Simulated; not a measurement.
## CdF2: band edges, effective masses and transport

How do electrons and holes move in CdF2? Find the band edges, their curvature and the transport coefficients against doping.

Method: DFT LDA, scalar-relativistic, plane waves, PAW; PAW set soft_1.

**1. Starting point**

Symmetry: Fm-3m, No. 225, cubic system. The conventional cell has a = 5.388 Å, b = 5.388 Å, c = 5.388 Å, α = 90.00°, β = 90.00°, γ = 90.00°. Cd has 8 F at 2.33 Å nearest. F has 4 Cd at 2.33 Å nearest. Farther neighbours and most contacts between anions are not listed.

As a file:

```cif
data_structure
_symmetry_space_group_name_H-M 'Fm-3m'
_symmetry_Int_Tables_number 225
_cell_length_a 5.3880
_cell_length_b 5.3880
_cell_length_c 5.3880
_cell_angle_alpha 90.000
_cell_angle_beta 90.000
_cell_angle_gamma 90.000
_cell_volume 156.42
loop_
_atom_site_label
_atom_site_type_symbol
_atom_site_symmetry_multiplicity
_atom_site_Wyckoff_symbol
_atom_site_fract_x
_atom_site_fract_y
_atom_site_fract_z
_atom_site_occupancy
Cd1 Cd 4 a 0.00000 0.00000 0.00000 1
F1 F 8 c 0.25000 0.75000 0.75000 1
```

**2. A first look on a coarse mesh**

A cheap first run: it tells metal from semiconductor and sets the mesh and the occupations of what follows.

input.yaml

```yaml
crystal:
  lattice:
    - [0.0, 2.694, 2.694]
    - [2.694, 0.0, 2.694]
    - [2.694, 2.694, 0.0]
  atoms:
    - { symbol: Cd, position: [0.0, 0.0, 0.0] }
    - { symbol: F, position: [0.25, 0.25, 0.25] }
    - { symbol: F, position: [0.75, 0.75, 0.75] }
kpoints:
  mp_grid: { grid: [6, 6, 6] }
hamiltonian:
  xc: lda
  pseudopotentials: { kind: paw, paw: { folder: soft_1 }, xc_functional: pbe }
scf:
  occupations: { method: gaussian, width: 0.1 }
output:
  forces: true
  stress: true
  eigenvalues: true
```

The run is started by

```bash
> dft run input.yaml --threads 4 --pin off --max-ram 10240MiB --backend cpu --events-out ev --progress --plain --runs-dir out
```

Numbers of over 12 decimals in the logs are rounded to 6 here.

The program printed:

```text
Engine: dft, aarch64-unknown-linux-gnu
Pseudopotentials: kind: paw
Pseudopotential: Cd, paw, valence charge 20, recommended cutoff 420 eV (normal), soft_1/Cd.paw
Pseudopotential: F, paw, valence charge 7, recommended cutoff 420 eV (normal), soft_1/F.paw
Functional definition: SPW92
  exchange = slater_x
  correlation = pw_c
Crystal: 3 atoms, lattice volume = 39.104 Å³
Basis set: ecut = 420 eV, 749 PW (Γ)
Bands: 21, of which v1, the nominal top of the filled ones, is band 17 counted from 1 (16 counted from 0)
Symmetry: 48 space group operations
Space group: Fm-3m (ITA 225), of the structure as read, at distance tolerance 3.4e-5 Å
k-points: 16 of 216
Non-local potential: Cd, projectors of the file, l = 0: 3, l = 1: 2, l = 2: 2, l = 3: 1
Non-local potential: F, projectors of the file, l = 0: 2, l = 1: 2, l = 2: 1
PAW form: soft (Blöchl's): semilocal exchange-correlation on the pseudo side does not see the compensation charge
PAW frozen core: Cd, regenerated for the run's functional, and the local potential with it (the file was generated under x = pbe(κ = 0.804, μ = 0.219515), c = pbe(β = 0.066725))
PAW frozen core: F, regenerated for the run's functional, and the local potential with it (the file was generated under x = pbe(κ = 0.804, μ = 0.219515), c = pbe(β = 0.066725))
PAW one-centre angular grid: Cd, 590 points (default); XC on 64 Gauss nodes
PAW one-centre angular grid: F, 110 points (default); XC on 64 Gauss nodes
Initial density: superposition of atomic densities (chi_scale 0.1, normalization cell, long waves kept (reshape's long-wave potential 0.00 eV rms))
Initial wavefunctions: pseudopotential atomic-orbital guess
Functional: x = slater, c = lda
SCF iter   1: F=—  HF=-9712.072891 eV  |F-HF|=—  |Δ(HF+E_count)|=         —  Δρ=2.31e-1  dr2=1.78e1  ethr=3.10e-3  ⟨swp⟩=5.1  Hψ=1410  notcnv=0
preconditioner: auto → none  [insulator: Δε(μ)=1.723 eV  Ē_g=16.965 eV  σ=0.100 eV  W_gap=0.92  n_scr=14 (ndim 8)  ℏωp=30.3 eV  f_vac=0.099  D(μ)=0.25/eV (n_scr^D=0)  ε∞_Penn≈4.2]
SCF iter   2: F=—  HF=-9708.204991 eV  |F-HF|=—  |Δ(HF+E_count)|=    3.87e0  Δρ=1.57e-1  dr2=5.92e0  ethr=3.10e-3  ⟨swp⟩=3.9  Hψ=1006  notcnv=0
SCF iter   3: F=—  HF=-9706.381853 eV  |F-HF|=—  |Δ(HF+E_count)|=    1.82e0  Δρ=2.07e-2  dr2=7.84e-2  ethr=3.10e-3  ⟨swp⟩=2.9  Hψ=782  notcnv=0
SCF iter   4: F=—  HF=-9706.375624 eV  |F-HF|=—  |Δ(HF+E_count)|=   6.23e-3  Δρ=5.41e-3  dr2=3.47e-3  ethr=2.31e-4  ⟨swp⟩=2.9  Hψ=777  notcnv=0
SCF iter   5: F=—  HF=-9706.378235 eV  |F-HF|=—  |Δ(HF+E_count)|=   2.61e-3  Δρ=9.73e-4  dr2=2.34e-4  ethr=1.02e-5  ⟨swp⟩=2.2  Hψ=626  notcnv=0
SCF iter   6: F=—  HF=-9706.378284 eV  |F-HF|=—  |Δ(HF+E_count)|=   4.82e-5  Δρ=4.08e-4  dr2=4.42e-5  ethr=6.88e-7  ⟨swp⟩=2.0  Hψ=548  notcnv=0
SCF iter   7: F=—  HF=-9706.378286 eV  |F-HF|=—  |Δ(HF+E_count)|=   2.78e-6  Δρ=7.95e-5  dr2=1.95e-6  ethr=1.30e-7  ⟨swp⟩=2.2  Hψ=538  notcnv=0
SCF iter   8: F=-9706.378286 eV  HF=-9706.378286 eV  |F-HF|=5.57e-8  |Δ(HF+E_count)|=   5.30e-7  Δρ=1.49e-5  dr2=7.37e-8  ethr=2.94e-10  ⟨swp⟩=2.6  Hψ=1255  notcnv=0
SCF 1 converged in 8 iterations: F = -9706.378286 eV  dr2 = 7.37e-8
  greatest PAW one-centre occupation: 1.000 electrons in one spin orbital (limit 2), on the Cd atom at site 0 (counted from 0), in its partial waves of l = 0
SCF converged after 8 iterations
Free energy (F): -9706.378286 eV
Harris-Foulkes:  -9706.378286 eV  (|F-HF|=5.57e-8)
Internal energy: -9706.378286 eV  (E = F + TS)
E sigma→0 (E₀):  -9706.378286 eV
Fermi energy:    7.384932 eV
--- Per-component energies (eV) ---
  E_band       = -492.999794
  E_kinetic    = 832.301743
  E_local      = -4267.027264  (includes V_loc(G=0)·N_el)
  E_nonlocal   = 309.653661
  E_hartree    = 1865.670105
  E_xc         = -304.633583
  E_vxc        = -389.051718  (∫ρ·V_xc dr)
  E_paw        = -4349.481355  (= ΣΔE_a)
  E_vpaw       = -710.231508  (= ΣTr[D̂ρ^β])
  E_aug_tail   = 0.001968  (compensation charges beyond the density's cutoff)
  E_ewald      = -3793.856633
  E_core_change = 0.993073  (= ΣΔE_core)
  E_smearing   = -0.000000  (= −TS)
  E_closure    = 0.000000  (closes the sum)
  Σ components = -9706.378286   (vs F -9706.378286, Δ=0.00e0)
--- Forces (eV/Å), atoms counted from 1 ---
  atom   1  Cd    -0.00000000    -0.00000000     0.00000000
  atom   2  F     -0.00000000     0.00000000     0.00000000
  atom   3  F     -0.00000000     0.00000000    -0.00000000
  max |Σ_I F_I| component: 2.08e-17 eV/Å
--- Stress (GPa, compression-positive) ---
       -5.677282       0.000000      -0.000000
        0.000000      -5.677282      -0.000000
       -0.000000      -0.000000      -5.677282
  P = ⅓ Tr σ = -5.6773 GPa (-56.773 kbar)
--- Band table (eV; the first three rows and the last of 16) ---
  k-point 0: bands = [... 13 lower, 4.9734, 5.5111, 5.5111, 5.5111, 8.7945, 18.2952, 18.2952, 18.2952]
  k-point 1: bands = [... 13 lower, 4.7933, 5.2483, 5.5240, 5.5240, 9.7868, 17.1825, 18.6995, 18.6995]
  k-point 2: bands = [... 13 lower, 4.3527, 4.3527, 5.5745, 5.5745, 11.6735, 15.7020, 19.6041, 19.6041]
  k-point 15: bands = [... 13 lower, 3.7319, 5.1287, 5.3800, 5.9666, 13.7814, 16.3555, 17.1399, 18.4900]
```

The job ended after 1 s (4 threads of Arm Neoverse V1, shared host; peak memory 0.27 GiB).

Numbers from this step:

```
free energy                         : -9706.3783 eV
pressure                            : -5.677 GPa
energy per atom                     : -3235.4594 eV
volume per atom                     : 13.03 Å³/atom
VBM k                               : 0.1667, -0.5, -0.3333
CBM k                               : 0, 0, 0
gap on the ground-state mesh        : 2.828 eV
direct gap on the ground-state mesh : 3.283 eV
```

The cell starts stretched (-5.7 GPa), and the mesh shows a gap of 2.83 eV.

**3. Relaxing the structure**

Band edges move by tens of meV for each per cent of volume, so cell and ions are relaxed before anything is read from the bands.

input.yaml, the sections that differ from step 2:

```yaml
kpoints:
  mp_grid: { grid: [8, 8, 8] }
scf:
  occupations: { method: gaussian, width: 0.02 }
relax:
  adjacent_minimum: "off"
  f_tol: 0.005
  max_steps: 80
  cell: { stress_tol: 0.05 }
# crystal, hamiltonian, output: as in step 2
```

The program printed:

```text
[...]
Crystal: 3 atoms, lattice volume = 39.104 Å³
Basis set: ecut = 420 eV, 749 PW (Γ)
Bands: 21, of which v1, the nominal top of the filled ones, is band 17 counted from 1 (16 counted from 0)
Symmetry: 48 space group operations
[...]
k-points: 29 of 512
[...]
SCF iter   1: F=—  HF=-9712.072716 eV  |F-HF|=—  |Δ(HF+E_count)|=         —  Δρ=2.31e-1  dr2=1.78e1  ethr=3.10e-3  ⟨swp⟩=5.0  Hψ=2694  notcnv=0
[...]
SCF iter   8: F=-9706.378162 eV  HF=-9706.378162 eV  |F-HF|=5.54e-8  |Δ(HF+E_count)|=   5.75e-7  Δρ=1.49e-5  dr2=7.34e-8  ethr=2.94e-10  ⟨swp⟩=2.9  Hψ=2374  notcnv=0
SCF 1 converged in 8 iterations: F = -9706.378162 eV  dr2 = 7.34e-8
[...]
relax step   1: F+E_penalty+E_count = -9706.37816193 eV  Δ(F+E_penalty+E_count) = +0.000e0 eV  max|allowed force component| = 5.975e-18 eV/Å  Δτ_max = 0.0000 Å  P = -5.676 GPa  Ω = 39.104 Å³  (8 SCF iters, dr2 threshold 1.00e-7 eV, accepted)
Crystal: 3 atoms, lattice volume = 37.238 Å³
Basis set: ecut = 420 eV, 725 PW (Γ)
[...]
iter 1 solved again at ethr=5.60e-5 eV; its pass at ethr=3.10e-3 eV (dr2=1.90e-2 eV) is discarded
[...]
SCF iter   6: F=-9706.419338 eV  HF=-9706.419338 eV  |F-HF|=9.64e-11  |Δ(HF+E_count)|=   2.42e-7  Δρ=2.36e-6  dr2=7.76e-10  ethr=8.82e-10  ⟨swp⟩=5.0  Hψ=2255  notcnv=0
SCF 2 converged in 6 iterations: F = -9706.419338 eV  dr2 = 7.76e-10
relax step   2: F+E_penalty+E_count = -9706.41933814 eV  Δ(F+E_penalty+E_count) = -4.118e-2 eV  max|allowed force component| = 1.600e-17 eV/Å  Δτ_max = 0.0000 Å  P = +0.051 GPa  Ω = 37.238 Å³  energy of the carried Pulay correction = +6.944e-3 eV  (6 SCF iters, dr2 threshold 3.00e-7 eV, accepted)
Crystal: 3 atoms, lattice volume = 37.254 Å³
[...]
SCF iter   4: F=-9706.419280 eV  HF=-9706.419280 eV  |F-HF|=2.67e-9  |Δ(HF+E_count)|=   1.39e-8  Δρ=4.11e-6  dr2=3.79e-9  ethr=1.92e-11  ⟨swp⟩=4.0  Hψ=1992  notcnv=0
SCF 3 converged in 4 iterations: F = -9706.419280 eV  dr2 = 3.79e-9
relax step   3: F+E_penalty+E_count = -9706.41927998 eV  Δ(F+E_penalty+E_count) = +5.816e-5 eV  max|allowed force component| = 1.870e-17 eV/Å  Δτ_max = 0.0000 Å  P = -0.004 GPa  Ω = 37.254 Å³  energy of the carried Pulay correction = +6.883e-3 eV  (4 SCF iters, dr2 threshold 6.53e-9 eV, accepted)
[...]
relax step   4: F+E_penalty+E_count = -9706.41403674 eV  Δ(F+E_penalty+E_count) = +5.243e-3 eV  max|allowed force component| = 1.465e-17 eV/Å  Δτ_max = 0.0000 Å  P = -0.275 GPa  Ω = 37.254 Å³  stress off target by 2.75e-1 GPa  SCF on the basis re-selected at this cell (its energy is not comparable with the rows above)  (6 SCF iters)
[...]
relax step   5: F+E_penalty+E_count = -9706.41440149 eV  Δ(F+E_penalty+E_count) = -3.648e-4 eV  max|allowed force component| = 1.850e-17 eV/Å  Δτ_max = 0.0000 Å  P = -0.000 GPa  Ω = 37.175 Å³  energy of the carried Pulay correction = +2.970e-4 eV  (4 SCF iters, dr2 threshold 1.89e-7 eV, accepted)
[...]
SCF iter   5: F=-9706.414109 eV  HF=-9706.414109 eV  |F-HF|=0.00e0  |Δ(HF+E_count)|=  4.37e-11  Δρ=1.56e-7  dr2=4.43e-12  ethr=1.00e-12  ⟨swp⟩=5.1  Hψ=2510  notcnv=0
SCF 6 converged in 5 iterations: F = -9706.414109 eV  dr2 = 4.43e-12
relax step   6: F+E_penalty+E_count = -9706.41410895 eV  Δ(F+E_penalty+E_count) = +2.925e-4 eV  max|allowed force component| = 2.005e-17 eV/Å  Δτ_max = 0.0000 Å  P = -0.008 GPa  Ω = 37.175 Å³  stress off target by 7.63e-3 GPa  SCF on the basis re-selected at this cell (its energy is not comparable with the rows above)  (5 SCF iters)
[...]
SCF converged after 5 iterations
Free energy (F): -9706.414109 eV
[...]
Internal energy: -9706.414109 eV  (E = F + TS)
E sigma→0 (E₀):  -9706.414109 eV
Fermi energy:    8.285246 eV
[...]
--- Stress (GPa, compression-positive) ---
       -0.007626      -0.000000      -0.000000
       -0.000000      -0.007626      -0.000000
       -0.000000      -0.000000      -0.007626
  P = ⅓ Tr σ = -0.0076 GPa (-0.076 kbar)
--- Band table (eV; the first three rows and the last of 29) ---
  k-point 0: bands = [... 13 lower, 5.6372, 6.3852, 6.3852, 6.3852, 9.7795, 19.3227, 19.3227, 19.3227]
  k-point 1: bands = [... 13 lower, 5.5438, 6.2312, 6.3764, 6.3764, 10.3940, 18.5970, 19.5788, 19.5788]
  k-point 2: bands = [... 13 lower, 5.2524, 5.6229, 6.3901, 6.3901, 11.7611, 17.4212, 20.2460, 20.2460]
  k-point 28: bands = [... 13 lower, 5.1271, 5.1271, 6.0473, 6.7908, 15.0257, 17.9862, 18.5376, 18.5376]
--- Relaxed structure (4 steps of the walk, 4 accepted, 2 SCFs on fresh bases) ---
  F+E_penalty+E_count = -9706.41410895 eV   max|allowed force component| = 2.005e-17 eV/Å   (the final SCF, on the basis selected at the relaxed cell)
  cell:  # Å, volume = 37.1748 Å³
    - [0, 2.648944, 2.648944]
    - [2.648944, 0, 2.648944]
    - [2.648944, 2.648944, 0]
  atoms:
    - { symbol: Cd, position: [0, 0, 0] }
    - { symbol: F, position: [0.25, 0.25, 0.25] }
    - { symbol: F, position: [0.750000, 0.750000, 0.750000] }
```

Elapsed: 2.8 s, on 4 threads; peak memory 0.31 GiB.

The steps of the relaxation:

| step | energy less that of the first step (eV) | largest force component (eV/Å) | pressure (GPa) | volume (Å³) |
| --- | --- | --- | --- | --- |
| 1 | 0.0000 | 0.0000 | -5.68 | 39.10 |
| 2 | -0.0412 | 0.0000 | 0.05 | 37.24 |
| 3 | -0.0411 | 0.0000 | 0.00 | 37.25 |
| 4* | -0.0359 | 0.0000 | -0.28 | 37.25 |
| 5 | -0.0362 | 0.0000 | 0.00 | 37.17 |
| 6* | -0.0359 | 0.0000 | -0.01 | 37.17 |

Relaxation steps marked * repeat the geometry before them on a plane-wave basis chosen anew for their cell, so energy and pressure can jump there.

The run keeps the 48 symmetry operations that it works with, so distortions that break them were not tested.

| conventional cell, symmetrised | before | after | change |
| --- | --- | --- | --- |
| a (Å) | 5.388 | 5.298 | -1.7 % |
| b (Å) | 5.388 | 5.298 | -1.7 % |
| c (Å) | 5.388 | 5.298 | -1.7 % |
| volume (Å³/atom) | 13.03 | 12.39 | -4.9 % |

The relaxed structure:

```
Cd F
1.0
     0.00000    2.64894    2.64894
     2.64894    0.00000    2.64894
     2.64894    2.64894    0.00000
Cd F
1 2
Cartesian
  0.0000 0.0000 0.0000
  1.3245 1.3245 1.3245
  3.9734 3.9734 3.9734
```

Numbers from this step:

```
free energy                         : -9706.4141 eV
pressure                            : -0.007626 GPa
energy per atom                     : -3235.4714 eV
volume per atom                     : 12.39 Å³/atom
VBM k                               : 0.25, -0.5, -0.25
gap on the ground-state mesh        : 2.989 eV
direct gap on the ground-state mesh : 3.394 eV
```

The relaxation ends with a pressure of -0.01 GPa.

(Part 1 of 3 ends here.)

[Launcher and loader lines and one remark on files are left out of these logs.]

[Logs are printed without paths, hosts, clocks, repeated set-up lines and the standing remarks that a program may print on its own settings, such as how far it seeks lower states.]

[Hosts, paths, dates, database ids (printed as entryN), source tags and the programs' standing remarks are cut or masked in the printed files.]
